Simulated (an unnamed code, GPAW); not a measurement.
**Polarisability and absorbance of two-dimensional SnS2 (model structure)**

Aim: how much light one layer of SnS2 (model structure) absorbs, and at which energies. The structure is a model built here, which may or may not match a known phase. The cell is first relaxed with the unnamed code.

Main program and level: GPAW 26.7.0; DFT, PBE, plane-wave PAW (GPAW data sets), scalar-relativistic, RPA, optical limit.

Report form: the programs' logs are mostly left out.

**1. The starting structure**

The cell holds 3 atoms: 1 Sn and 2 S. Its edges and angles: a = 3.238 Å, b = 3.238 Å, c = 29.204 Å, α = 90.0°, β = 90.0°, γ = 120.0°. All Ti replaced by Sn in a single layer of TiS2. Vacuum lies along c. The height across the vacuum is the one that the program set for its solve, not the one typed.

**2. Relaxation**

Spectra hang on bond lengths, so the cell is first brought to its minimum.

This step: DFT, PBE, plane-wave PAW, default files, scalar-relativistic, relaxation (unnamed code).

The input, input.yaml:

```yaml
crystal:
  lattice:
    - [3.2377113504, 2.9e-09, 0.0]
    - [-1.6188556777, 2.8039402782, 0.0]
    - [0.0, 0.0, 18.8475]
  atoms:
    - { symbol: Sn, position: [0.0, 0.0, 0.5] }
    - { symbol: S, position: [0.3333333333, 0.6666666667, 0.42831817] }
    - { symbol: S, position: [0.6666666667, 0.3333333333, 0.57168183] }
  periodic: [true, true, false]
kpoints:
  mp_grid: { grid: [8, 8, 1] }
scf:
  occupations: { method: fermi_dirac, width: 0.05 }
hamiltonian:
  xc: pbe
output:
  forces: true
  stress: true
relax:
  f_tol: 0.02
  max_steps: 50
  cell: {}
```

Command:

```
> dft run input.yaml --threads 1 --pin off --max-ram 4096MiB --backend cpu --events-out ev --progress --plain --runs-dir out
```

The job ended after 30 s (1 thread of Arm Neoverse V1, shared host; peak memory 0.47 GiB).

With the open boundary the program solves in a cell lengthened to 29.2 Å along the normal; volumes below are of that cell.

Relaxation path:

| step | energy less that of the first step (eV) | largest force component (eV/Å) | volume (Å³) |
| --- | --- | --- | --- |
| 1 | 0.0000 | 5.7239 | 265.12 |
| 2 | -1.9871 | 0.8941 | 279.77 |
| 3 | -2.6174 | 0.5770 | 307.25 |
| 4 | -2.8669 | 0.1541 | 334.05 |
| 5 | -2.8869 | 0.0295 | 343.52 |
| 6 | -2.8874 | 0.0065 | 345.50 |
| 7* | -2.9003 | 0.0142 | 345.50 |
| 8 | -2.9004 | 0.0007 | 346.38 |
| 9* | -2.9004 | 0.0007 | 346.38 |

Relaxation steps marked * repeat the geometry before them on a plane-wave basis chosen anew for their cell, so energy and pressure can jump there.

The run keeps the 12 symmetry operations that it works with, so distortions that break them were not tested.

| cell as run | before | after | change |
| --- | --- | --- | --- |
| a (Å) | 3.238 | 3.701 | +14.3 % |
| b (Å) | 3.238 | 3.701 | +14.3 % |

The atoms that moved most (Å, along periodic axes as changes of fractional coordinates times the final cell, across vacuum about the mean position):

| atom | dx | dy | dz | length |
| --- | --- | --- | --- | --- |
| S2 | 0.000 | 0.000 | -0.128 | 0.128 |
| S3 | 0.000 | 0.000 | 0.128 | 0.128 |

The relaxed structure:

```xyz
3
Lattice="3.7008 0.0000 0.0000 -1.8504 3.2049 0.0000 0.0000 0.0000 29.2041" Properties=species:S:1:pos:R:3
Sn    0.0000    0.0000    9.4237
S     0.0000    2.1366    7.9451
S     1.8504    1.0683   10.9024
```

The relaxation ends with a largest force component of 7.3e-4 eV/Å.

**3. Ground state**

The self-consistent density comes first; it also tells whether there is a gap, which decides the occupations and the need for a Drude term.

This step: DFT, PBE, plane-wave PAW (GPAW data sets), scalar-relativistic, ground state (GPAW 26.7.0).

The cell differs from the one that the last finished run ended in (c 29.204 → 18.848 Å).

The input, gs.py:

```python
from ase import Atoms
from ase.dft.bandgap import bandgap
from gpaw import GPAW, PW, FermiDirac

atoms = Atoms(['Sn', 'S', 'S'],
              cell=[[3.700750189009, 0.000000003324, 0.000000000000],
                    [-1.850375097384, 3.204943675080, 0.000000000000],
                    [0.000000000000, 0.000000000000, 18.847500000000]],
              scaled_positions=[[0.000000000000, 1.000000000000, 0.500000000000],
                                [0.333333333333, 0.666666666667, 0.421547747600],
                                [0.666666666667, 0.333333333333, 0.578452252400]],
              pbc=[True, True, False])
atoms.calc = GPAW(mode=PW(450), xc='PBE', kpts={'size': (7, 7, 1), 'gamma': True},
                  occupations=FermiDirac(0.05), maxiter=150, txt='gs.txt')
print('energy (eV)', atoms.get_potential_energy())
print('Fermi level (eV)', atoms.calc.get_fermi_level())
print('valence electrons', atoms.calc.get_number_of_electrons())
print('gap (eV)', bandgap(atoms.calc, output=None)[0])
print('direct gap (eV)', bandgap(atoms.calc, direct=True, output=None)[0])
atoms.calc.write('gs.gpw')
```

Command:

```
> OMP_NUM_THREADS=1 python gs.py
```

This step gave:

| Property | Result |
| --- | --- |
| energy | -13.36 eV |
| Fermi energy | -2.550 eV |
| gap on the k-mesh | 1.673 eV |
| direct gap on the mesh | 1.890 eV |
| electrons | 26 |

There is a gap, 1.67 eV on this mesh (points off the mesh can give less), so no carriers' term is needed.

**4. Bands for the response**

At the fixed density, many empty bands are solved on the mesh of the response, since the spectrum sums over them.

This step: DFT, PBE, plane-wave PAW (GPAW data sets), scalar-relativistic, bands at fixed density (GPAW 26.7.0).

The input, nscf.py:

```python
from ase.dft.bandgap import bandgap
from gpaw import GPAW, FermiDirac

calc = GPAW('gs.gpw').fixed_density(kpts={'size': (17, 17, 1), 'gamma': True}, nbands=57, convergence={'bands': 51},
                                    occupations=FermiDirac(0.001), txt='nscf.txt')
print('gap (eV)', bandgap(calc, output=None)[0])
print('direct gap (eV)', bandgap(calc, direct=True, output=None)[0])
print('top band over the Fermi level (eV)', min(calc.get_eigenvalues(kpt=k)[50] for k in range(len(calc.get_ibz_k_points()))) - calc.get_fermi_level())
calc.write('full.gpw', mode='all')
```

Command:

```
> OMP_NUM_THREADS=1 python nscf.py
```

Read-outs, printed or worked out from the files:

```
gap on the k-mesh      : 1.600 eV
direct gap on the mesh : 1.826 eV
```

**5. Dielectric function, RPA**

Local fields let the induced charge screen the field inside the cell, which as a rule lowers ε, most along directions where the density is uneven.

This step: DFT, PBE, plane-wave PAW (GPAW data sets), scalar-relativistic, RPA, optical limit (GPAW 26.7.0).

The input, df.py:

```python
from gpaw.response.df import DielectricFunction

df = DielectricFunction('full.gpw', frequencies={'type': 'nonlinear', 'domega0': 0.03, 'omega2': 8},
                        ecut=50,
                        eta=0.1,
                        nbands=51,
                        truncation='2D',
                        txt='df.txt')
for direction in ['x', 'z']:
    df.get_polarizability(xc='RPA', direction=direction, filename=f'df_{direction}.csv')
```

Command:

```
> OMP_NUM_THREADS=1 python df.py
```

Read-outs, printed or worked out from the files:

* static polarisability along x: 3.145 Å
* strongest absorbance peak: 5.275 eV
* peak absorbance: 18.96 %

The absorbance of the free sheet, E ∥ x has structure finer than the step of the table below, so its rows give means over 0.5 eV, whole bins alone (the curve runs from 0 to 15.0 eV). Peaks (eV: height): 4.07: 15.3, 5.27: 19.0, 7.10: 14.7, 8.96: 8.96.

Values under the direct gap are tails of Lorentzian lines. Table of absorbance of the free sheet, E ∥ x by photon energy; means over each step:

photon energy (eV), absorbance of the free sheet, E ∥ x (%) and a bar:
```
      0.5        0.0 
      1.0        0.0 
      1.5        0.1 
      2.0        0.5 #
      2.5        1.5 ###
      3.0        3.7 #######
      3.5        5.2 ##########
      4.0       12.6 ########################
      4.5       10.9 #####################
      5.0       15.5 ##############################
      5.5       14.4 ############################
      6.0       12.2 ########################
      6.5       12.4 ########################
      7.0       13.8 ###########################
      7.5        9.1 ##################
      8.0        6.4 ############
      8.5        6.0 ############
      9.0        8.4 ################
      9.5        8.2 ################
     10.0        7.5 ###############
     10.5        5.8 ###########
     11.0        4.9 ##########
     11.5        4.6 #########
     12.0        4.3 ########
     12.5        4.0 ########
     13.0        3.9 ########
     13.5        3.5 #######
     14.0        3.5 #######
     14.5        3.6 #######
```

The Im polarisability per area has structure finer than the step of the table below, so its rows give means over 0.5 eV, whole bins alone (the curve runs from 0 to 15.0 eV). Peaks (eV: height): E ∥ x 4.07: 7.03, 5.27: 7.07, 6.76: 3.93; E ∥ z 9.82: 0.183.

Values under the direct gap are tails of Lorentzian lines. Table of Im polarisability per area by photon energy; means over each step:

| photon energy (eV) | E ∥ x (Å) | E ∥ z (Å) |
| --- | --- | --- |
| 0.5 | 0.0165 | 1.6e-4 |
| 1.0 | 0.0381 | 3.4e-4 |
| 1.5 | 0.0828 | 5.3e-4 |
| 2.0 | 0.350 | 7.8e-4 |
| 2.5 | 0.919 | 0.00122 |
| 3.0 | 2.01 | 0.00373 |
| 3.5 | 2.46 | 0.0108 |
| 4.0 | 5.69 | 0.00921 |
| 4.5 | 4.30 | 0.00846 |
| 5.0 | 5.82 | 0.00751 |
| 5.5 | 4.90 | 0.0237 |
| 6.0 | 3.68 | 0.0316 |
| 6.5 | 3.43 | 0.0278 |
| 7.0 | 3.63 | 0.0331 |
| 7.5 | 2.11 | 0.0524 |
| 8.0 | 1.34 | 0.0831 |
| 8.5 | 1.19 | 0.107 |
| 9.0 | 1.61 | 0.131 |
| 9.5 | 1.47 | 0.167 |
| 10.0 | 1.28 | 0.140 |
| 10.5 | 0.930 | 0.110 |
| 11.0 | 0.744 | 0.116 |
| 11.5 | 0.655 | 0.141 |
| 12.0 | 0.595 | 0.126 |
| 12.5 | 0.526 | 0.146 |
| 13.0 | 0.491 | 0.194 |
| 13.5 | 0.419 | 0.204 |
| 14.0 | 0.410 | 0.287 |
| 14.5 | 0.411 | 0.343 |

The Re polarisability per area by photon energy:

| photon energy (eV) | E ∥ x (Å) | E ∥ z (Å) |
| --- | --- | --- |
| 0.0 | 3.14 | 0.364 |
| 0.5 | 3.18 | 0.364 |
| 1.0 | 3.31 | 0.365 |
| 1.5 | 3.58 | 0.367 |
| 2.0 | 4.11 | 0.371 |
| 2.5 | 4.52 | 0.375 |
| 3.0 | 5.10 | 0.383 |
| 3.5 | 4.79 | 0.386 |
| 4.0 | 4.61 | 0.388 |
| 4.5 | 2.15 | 0.394 |
| 5.0 | 2.72 | 0.409 |
| 5.5 | -1.20 | 0.425 |
| 6.0 | -0.867 | 0.423 |
| 6.5 | -0.262 | 0.430 |
| 7.0 | -1.29 | 0.451 |
| 7.5 | -2.01 | 0.471 |
| 8.0 | -1.51 | 0.494 |
| 8.5 | -0.837 | 0.493 |
| 9.0 | -0.816 | 0.478 |
| 9.5 | -1.11 | 0.471 |
| 10.0 | -1.08 | 0.401 |
| 10.5 | -1.28 | 0.453 |
| 11.0 | -1.00 | 0.486 |
| 11.5 | -0.895 | 0.500 |
| 12.0 | -0.831 | 0.520 |
| 12.5 | -0.758 | 0.574 |
| 13.0 | -0.726 | 0.585 |
| 13.5 | -0.677 | 0.629 |
| 14.0 | -0.551 | 0.672 |
| 14.5 | -0.601 | 0.668 |

**6. What came out**

| Property | Result |
| --- | --- |
| static polarisability along x | 3.14 Å |
| strongest absorbance peak | 5.27 eV |
| peak absorbance | 19.0 % |

What this shows: At this level (PBE, RPA) the SnS2 sheet has a static in-plane polarisability of 3.14 Å and absorbs 0.8 % of green light at normal incidence. In the base run the highest peak of the absorbance is 19.0 % of normally incident light, at 5.27 eV (E ∥ x, up to 15 eV). On the mesh the gap is 1.60 eV and the least direct gap 1.83 eV, so on this mesh the band edges lie at different points. Excitons and phonon-assisted transitions are missing; PBE gaps are as a rule too small, which pulls the onset down and the polarisability up. Spin-orbit coupling is left out although heavy atoms are present. The sum runs over mesh points, so small or evenly spaced maxima can still be ripples of the mesh. GPAW gives the polarisability directly, with the Coulomb interaction cut off across the sheet. The mesh misses the corner K of the hexagonal zone, so gaps read from it can be too wide where band edges lie there.

[Machine, clock and banner lines and Python warnings are left out of the logs.]

[Logs are printed without paths, hosts, clocks, repeated set-up lines and the standing remarks that a program may print on its own settings, such as how far it seeks lower states.]

[Hosts, paths, dates, database ids (printed as entryN), source tags and the programs' standing remarks are cut or masked in the printed files.]
